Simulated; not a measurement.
# Charge state 0 of Mg_Si in Si3N4 (P6_3/m)

Wanted: the geometry of Mg_Si at charge 0 in Si3N4 (P6_3/m), and the states that it brings. We take a cell of 126 host atoms with 1 Si taken out and 1 Mg put in.

Program: an electronic-structure code. Level of theory: plane-wave PAW DFT, PBEsol; relaxation and single points of a defect supercell. Results are calculated unless marked as measured.

Most raw output is cut from this account.

## Step 1: The starting structure

The cell holds 126 atoms: 53 Si, 72 N and 1 Mg. Cell: a = 13.206 Å, b = 13.206 Å, c = 8.731 Å, α = 90.0°, β = 90.0°, γ = 120.0°. It derives from Si3N4 (space group P6_3/m). Nearest the centre at fractional (0.353, 0.473, 0.583): Mg44 at 0.00 Å, N62 at 1.73 Å, N113 at 1.74 Å, N71 at 1.74 Å, N67 at 1.74 Å, Si86 at 2.91 Å, Si2 at 2.91 Å, Si56 at 3.00 Å.

The host's dielectric constants go in as inputs: (4.29, 4.29, 4.37) for the electrons alone, (8.29, 8.29, 8.25) with the ions, from a response run on this crystal (DFPT, PBEsol) at that run's own cell.

The cell's shortest repeat is 8.7 Å.

## Step 2: Geometry, PBEsol

Each atom starts 0.05 Å or so off its site in a random direction: a symmetric start keeps its symmetry, and would miss off-centre moves and Jahn–Teller distortions. Forces are taken at one point at (¼, ¼, ¼).

Input file q0.relax/input.yaml:

```yaml
crystal:
  lattice:
    - [11.43668588, 6.60297367, 0.0]
    - [-11.43668588, 6.60297367, 0.0]
    - [0.0, 0.0, 8.73076733]
  atoms:
    - { symbol: Si, position: [0.01950046, 0.80655545, 0.25] }
    - { symbol: Si, position: [0.3528338, 0.47322211, 0.25] }
    - { symbol: Si, position: [0.68616713, 0.13988878, 0.25] }
    - { symbol: Si, position: [0.21294502, 0.01950046, 0.08333333] }
    - { symbol: Si, position: [0.54627835, 0.68616713, 0.08333333] }
    - { symbol: Si, position: [0.87961168, 0.3528338, 0.08333333] }
    - { symbol: Si, position: [0.13988878, 0.45372165, 0.08333333] }
    - { symbol: Si, position: [0.47322211, 0.12038832, 0.08333333] }
    - { symbol: Si, position: [0.80655545, 0.78705498, 0.08333333] }
    - { symbol: Si, position: [0.19344455, 0.21294502, 0.25] }
    - { symbol: Si, position: [0.52677789, 0.87961168, 0.25] }
    - { symbol: Si, position: [0.86011122, 0.54627835, 0.25] }
    - { symbol: Si, position: [0.12038832, 0.6471662, 0.25] }
    - { symbol: Si, position: [0.45372165, 0.31383287, 0.25] }
    - { symbol: Si, position: [0.78705498, 0.98049954, 0.25] }
    - { symbol: Si, position: [0.31383287, 0.86011122, 0.08333333] }
    - { symbol: Si, position: [0.6471662, 0.52677789, 0.08333333] }
    - { symbol: Si, position: [0.98049954, 0.19344455, 0.08333333] }
    - { symbol: "N", position: [0.0, 0.66666667, 0.25] }
    - { symbol: "N", position: [0.33333333, 0.33333333, 0.25] }
    - { symbol: "N", position: [0.66666667, 0.0, 0.25] }
    - { symbol: "N", position: [0.0, 0.33333333, 0.08333333] }
    - { symbol: "N", position: [0.33333333, 0.0, 0.08333333] }
    - { symbol: "N", position: [0.66666667, 0.66666667, 0.08333333] }
    - { symbol: "N", position: [0.21345843, 0.45653274, 0.25] }
    - { symbol: "N", position: [0.54679176, 0.12319941, 0.25] }
    - { symbol: "N", position: [0.8801251, 0.78986608, 0.25] }
    - { symbol: "N", position: [0.09025902, 0.8801251, 0.08333333] }
    - { symbol: "N", position: [0.42359235, 0.54679176, 0.08333333] }
    - { symbol: "N", position: [0.75692569, 0.21345843, 0.08333333] }
    - { symbol: "N", position: [0.12319941, 0.57640765, 0.08333333] }
    - { symbol: "N", position: [0.45653274, 0.24307431, 0.08333333] }
    - { symbol: "N", position: [0.78986608, 0.90974098, 0.08333333] }
    - { symbol: "N", position: [0.21013392, 0.09025902, 0.25] }
    - { symbol: "N", position: [0.54346726, 0.75692569, 0.25] }
    - { symbol: "N", position: [0.87680059, 0.42359235, 0.25] }
    - { symbol: "N", position: [0.1198749, 0.21013392, 0.08333333] }
    - { symbol: "N", position: [0.45320824, 0.87680059, 0.08333333] }
    - { symbol: "N", position: [0.78654157, 0.54346726, 0.08333333] }
    - { symbol: "N", position: [0.24307431, 0.78654157, 0.25] }
    - { symbol: "N", position: [0.57640765, 0.45320824, 0.25] }
    - { symbol: "N", position: [0.90974098, 0.1198749, 0.25] }
    - { symbol: Si, position: [0.01950046, 0.80655545, 0.58333333] }
    - { symbol: Mg, position: [0.3528338, 0.47322211, 0.58333333] }
    - { symbol: Si, position: [0.68616713, 0.13988878, 0.58333333] }
    - { symbol: Si, position: [0.21294502, 0.01950046, 0.41666667] }
    - { symbol: Si, position: [0.54627835, 0.68616713, 0.41666667] }
    - { symbol: Si, position: [0.87961168, 0.3528338, 0.41666667] }
    - { symbol: Si, position: [0.13988878, 0.45372165, 0.41666667] }
    - { symbol: Si, position: [0.47322211, 0.12038832, 0.41666667] }
    - { symbol: Si, position: [0.80655545, 0.78705498, 0.41666667] }
    - { symbol: Si, position: [0.19344455, 0.21294502, 0.58333333] }
    - { symbol: Si, position: [0.52677789, 0.87961168, 0.58333333] }
    - { symbol: Si, position: [0.86011122, 0.54627835, 0.58333333] }
    - { symbol: Si, position: [0.12038832, 0.6471662, 0.58333333] }
    - { symbol: Si, position: [0.45372165, 0.31383287, 0.58333333] }
    - { symbol: Si, position: [0.78705498, 0.98049954, 0.58333333] }
    - { symbol: Si, position: [0.31383287, 0.86011122, 0.41666667] }
    - { symbol: Si, position: [0.6471662, 0.52677789, 0.41666667] }
    - { symbol: Si, position: [0.98049954, 0.19344455, 0.41666667] }
    - { symbol: "N", position: [0.0, 0.66666667, 0.58333333] }
    - { symbol: "N", position: [0.33333333, 0.33333333, 0.58333333] }
    - { symbol: "N", position: [0.66666667, 0.0, 0.58333333] }
    - { symbol: "N", position: [0.0, 0.33333333, 0.41666667] }
    - { symbol: "N", position: [0.33333333, 0.0, 0.41666667] }
    - { symbol: "N", position: [0.66666667, 0.66666667, 0.41666667] }
    - { symbol: "N", position: [0.21345843, 0.45653274, 0.58333333] }
    - { symbol: "N", position: [0.54679176, 0.12319941, 0.58333333] }
    - { symbol: "N", position: [0.8801251, 0.78986608, 0.58333333] }
    - { symbol: "N", position: [0.09025902, 0.8801251, 0.41666667] }
    - { symbol: "N", position: [0.42359235, 0.54679176, 0.41666667] }
    - { symbol: "N", position: [0.75692569, 0.21345843, 0.41666667] }
    - { symbol: "N", position: [0.12319941, 0.57640765, 0.41666667] }
    - { symbol: "N", position: [0.45653274, 0.24307431, 0.41666667] }
    - { symbol: "N", position: [0.78986608, 0.90974098, 0.41666667] }
    - { symbol: "N", position: [0.21013392, 0.09025902, 0.58333333] }
    - { symbol: "N", position: [0.54346726, 0.75692569, 0.58333333] }
    - { symbol: "N", position: [0.87680059, 0.42359235, 0.58333333] }
    - { symbol: "N", position: [0.1198749, 0.21013392, 0.41666667] }
    - { symbol: "N", position: [0.45320824, 0.87680059, 0.41666667] }
    - { symbol: "N", position: [0.78654157, 0.54346726, 0.41666667] }
    - { symbol: "N", position: [0.24307431, 0.78654157, 0.58333333] }
    - { symbol: "N", position: [0.57640765, 0.45320824, 0.58333333] }
    - { symbol: "N", position: [0.90974098, 0.1198749, 0.58333333] }
    - { symbol: Si, position: [0.01950046, 0.80655545, 0.91666667] }
    - { symbol: Si, position: [0.3528338, 0.47322211, 0.91666667] }
    - { symbol: Si, position: [0.68616713, 0.13988878, 0.91666667] }
    - { symbol: Si, position: [0.21294502, 0.01950046, 0.75] }
    - { symbol: Si, position: [0.54627835, 0.68616713, 0.75] }
    - { symbol: Si, position: [0.87961168, 0.3528338, 0.75] }
    - { symbol: Si, position: [0.13988878, 0.45372165, 0.75] }
    - { symbol: Si, position: [0.47322211, 0.12038832, 0.75] }
    - { symbol: Si, position: [0.80655545, 0.78705498, 0.75] }
    - { symbol: Si, position: [0.19344455, 0.21294502, 0.91666667] }
    - { symbol: Si, position: [0.52677789, 0.87961168, 0.91666667] }
    - { symbol: Si, position: [0.86011122, 0.54627835, 0.91666667] }
    - { symbol: Si, position: [0.12038832, 0.6471662, 0.91666667] }
    - { symbol: Si, position: [0.45372165, 0.31383287, 0.91666667] }
    - { symbol: Si, position: [0.78705498, 0.98049954, 0.91666667] }
    - { symbol: Si, position: [0.31383287, 0.86011122, 0.75] }
    - { symbol: Si, position: [0.6471662, 0.52677789, 0.75] }
    - { symbol: Si, position: [0.98049954, 0.19344455, 0.75] }
    - { symbol: "N", position: [0.0, 0.66666667, 0.91666667] }
    - { symbol: "N", position: [0.33333333, 0.33333333, 0.91666667] }
    - { symbol: "N", position: [0.66666667, 0.0, 0.91666667] }
    - { symbol: "N", position: [0.0, 0.33333333, 0.75] }
    - { symbol: "N", position: [0.33333333, 0.0, 0.75] }
    - { symbol: "N", position: [0.66666667, 0.66666667, 0.75] }
    - { symbol: "N", position: [0.21345843, 0.45653274, 0.91666667] }
    - { symbol: "N", position: [0.54679176, 0.12319941, 0.91666667] }
    - { symbol: "N", position: [0.8801251, 0.78986608, 0.91666667] }
    - { symbol: "N", position: [0.09025902, 0.8801251, 0.75] }
    - { symbol: "N", position: [0.42359235, 0.54679176, 0.75] }
    - { symbol: "N", position: [0.75692569, 0.21345843, 0.75] }
    - { symbol: "N", position: [0.12319941, 0.57640765, 0.75] }
    - { symbol: "N", position: [0.45653274, 0.24307431, 0.75] }
    - { symbol: "N", position: [0.78986608, 0.90974098, 0.75] }
    - { symbol: "N", position: [0.21013392, 0.09025902, 0.91666667] }
    - { symbol: "N", position: [0.54346726, 0.75692569, 0.91666667] }
    - { symbol: "N", position: [0.87680059, 0.42359235, 0.91666667] }
    - { symbol: "N", position: [0.1198749, 0.21013392, 0.75] }
    - { symbol: "N", position: [0.45320824, 0.87680059, 0.75] }
    - { symbol: "N", position: [0.78654157, 0.54346726, 0.75] }
    - { symbol: "N", position: [0.24307431, 0.78654157, 0.91666667] }
    - { symbol: "N", position: [0.57640765, 0.45320824, 0.91666667] }
    - { symbol: "N", position: [0.90974098, 0.1198749, 0.91666667] }
  host:
    repeats: [1, 1, 3]
    atoms:
      - { symbol: Si, position: [0.01950046, 0.80655545, 0.75] }
      - { symbol: Si, position: [0.3528338, 0.47322211, 0.75] }
      # ... 40 more atoms of the perfect host
basis:
  ecutwfc: 420
  xc_grid: 2
hamiltonian:
  xc: pbesol
  pseudopotentials: { kind: paw, paw: { folder: soft_1 }, xc_functional: pbe }
kpoints:
  mp_grid: { grid: [1, 1, 1], shift: [0.25, 0.25, 0.25] }
scf:
  occupations: { method: fixed }
  max_iter: 100
output:
  forces: true
  charged_corrections:
    epsilon: [4.29, 4.29, 4.37]
    static_epsilon: [8.29, 8.29, 8.25]
    defect_position: [0.352834, 0.473222, 0.583333]
relax:
  f_tol: 0.02
  max_steps: 80
  random_displacement: { amplitude: 0.05, seed: 2771 }
checkpoint:
  write: "../q0.relax.run"
  compress: false
  write_wavefunctions: true
  write_every: 100000
```

The run is started by

```
> dft run input.yaml --threads 4 --pin off --max-ram 15073MiB --backend cpu --events-out ev --progress --plain --runs-dir out
```

The job ended after 2.6 min (4 threads of Arm Neoverse V1, shared host; peak memory 2.5 GiB).

Residual by cycle:

cycle, log10 residual and a bar from the least value:
```
        1        2.5 ##############################
       10       -0.1 ###
       19        0.2 #####
       28       -0.2 ##
       37        0.1 ####
       46       -0.1 ##
       55       -0.2 ##
       64       -0.3 
       73       -0.1 ##
       82       -0.3 #
       91       -0.2 #
      100        0.1 ####
```

After 100 cycles the residual stands at 1.2, against 0.70 at cycle 51 and a least value of 0.37. The cap of 100 cycles in the input ended the loop.

The program's message: “Error: did not converge after 100 iterations: dr2 = 1.21e0 (threshold 1.00e-5), under the density mixer `msr1`, which `scf.mixing.algorithm: auto` chose by the deck's other keys (type `scf.mixing.algo …”

## Step 3: Geometry

Run again with a Fermi–Dirac width of 0.01 eV in place of fixed occupations.

q0.relax_smeared/input.yaml, as its differences from q0.relax/input.yaml of step 2:

```diff
@@ -147,3 +147,3 @@
 scf:
-  occupations: { method: fixed }
+  occupations: { method: fermi_dirac, width: 0.01 }
   max_iter: 100
@@ -160,3 +160,3 @@
 checkpoint:
-  write: "../q0.relax.run"
+  write: "../q0.relax_smeared.run"
   compress: false
```

The job ended after 5.9 min (4 threads; peak memory 3.1 GiB).

The steps of the relaxation:

```csv
step,energy less that of the first step (eV),largest force component (eV/Å)
1,0.0000,8.0920
2,-4.6362,4.4111
3,-7.3035,1.1316
4,-7.3149,0.5121
5,-7.4078,0.0996
6,-7.4111,0.0452
7,-7.4118,0.0130
```

The atoms that moved most (Å, from the sites as typed, ahead of the random displacement, the mean shift of all atoms taken out):

```csv
atom,dx,dy,dz,length
N62,0.174,-0.143,0.001,0.225
N71,0.043,0.121,-0.171,0.214
N113,0.047,0.120,0.167,0.211
N67,-0.115,-0.110,-0.001,0.159
N76,0.011,-0.134,0.001,0.135
N35,0.002,0.092,-0.023,0.094
N119,0.003,0.092,0.018,0.094
Si52,0.046,-0.061,0.001,0.076
```

The largest force component ends at 0.0130 eV/Å, within the tolerance of 0.02 eV/Å. The energy fell by 7.41 eV, counted from the randomly displaced start.

Neighbours of Mg44 at the end:

```csv
atom,distance (Å)
N71,1.927
N113,1.927
N62,1.946
N67,1.957
Si2,2.917
Si86,2.917
Si56,3.011
N83,3.015
```

## Step 4: Levels and charges at this geometry

The relaxed structure is kept and the sampling changed to a 2×2×2 shifted mesh. This run also reports how far each state near the gap is spread.

The sampling is now a 2×2×2 shifted mesh.

Input file q0.point/input.yaml:

```yaml
crystal:
  checkpoint: "../q0.relax_smeared.run"
  host: checkpoint
basis:
  ecutwfc: 420
  xc_grid: 2
hamiltonian:
  xc: pbesol
  pseudopotentials: { kind: paw, paw: { folder: soft_1 }, xc_functional: pbe }
kpoints:
  mp_grid: { grid: [2, 2, 2], shift: [0.5, 0.5, 0.5] }
scf:
  occupations: { method: fermi_dirac, width: 0.01 }
  max_iter: 100
output:
  forces: true
  eigenvalues: true
  charged_corrections:
    epsilon: [4.29, 4.29, 4.37]
    static_epsilon: [8.29, 8.29, 8.25]
    defect_position: [0.352834, 0.473222, 0.583333]
  eigenstates: { localisation: true }
  populations: true
  band_densities: [{ bands: [v1, v1] }, { bands: [c1, c1] }]
  write_density: true
  write_potential: true
  volumetric_format: npy
  elf: true
checkpoint:
  read: "../q0.relax_smeared.run"
  write: "../q0.point.run"
  compress: false
  write_wavefunctions: false
  write_every: 100000
```

It took 5.6 min on 4 threads; peak memory 8.9 GiB; 22 min of CPU time.

Under PBEsol at a 2×2×2 shifted mesh the largest force component on this structure is 0.16 eV/Å, so it isn't at rest in these settings.

From eigenstates.tsv, first k-point; energies on the run's zero. The participation number counts the atoms that a state is spread over, of 126; bands count from 0.

```csv
spin,band,energy (eV),occupation,participation,largest share on,share
both,286,7.609,2.00,36.5,N113,0.07
both,287,7.669,2.00,44.5,N103,0.06
both,288,7.742,2.00,32.8,N71,0.11
both,289,7.789,2.00,43.3,N66,0.06
both,290,7.932,2.00,14.4,N62,0.23
both,291,7.988,1.23,20.3,N62,0.13
both,292,12.612,0.00,92.2,Si57,0.02
both,293,12.707,0.00,107.5,Si53,0.02
both,294,12.729,0.00,96.0,Si13,0.03
both,295,12.879,0.00,83.2,Si93,0.02
both,296,12.921,0.00,84.6,Si92,0.02
```

Löwdin populations of the atoms near the centre, and their excess over far atoms of the same element, which can also hold differences between inequivalent host sites (the log counts sites from 0):

```csv
atom,distance from the centre (Å),electrons,excess
Mg44,0.06,8.394,-
N67,1.90,6.041,0.141
N71,1.95,6.067,0.167
N113,1.95,6.068,0.167
N62,1.95,6.018,0.117
Si2,2.91,2.670,0.027
Si86,2.92,2.669,0.027
Si56,3.05,2.663,0.020
```

(Continued in part 2 of 2.)

[Logs are printed without paths, hosts, clocks, repeated set-up lines and the standing remarks that a program may print on its own settings, such as how far it seeks lower states.]

[Hosts, paths, dates, database ids (printed as entryN), source tags and the programs' standing remarks are cut or masked in the printed files.]

[A defect's name tells the site on which it was built; relaxed atoms can leave that site.]

[For some hosts the program warned that the k-mesh of the response run may be too coarse for force constants and the static dielectric constant; such warnings are not shown here.]
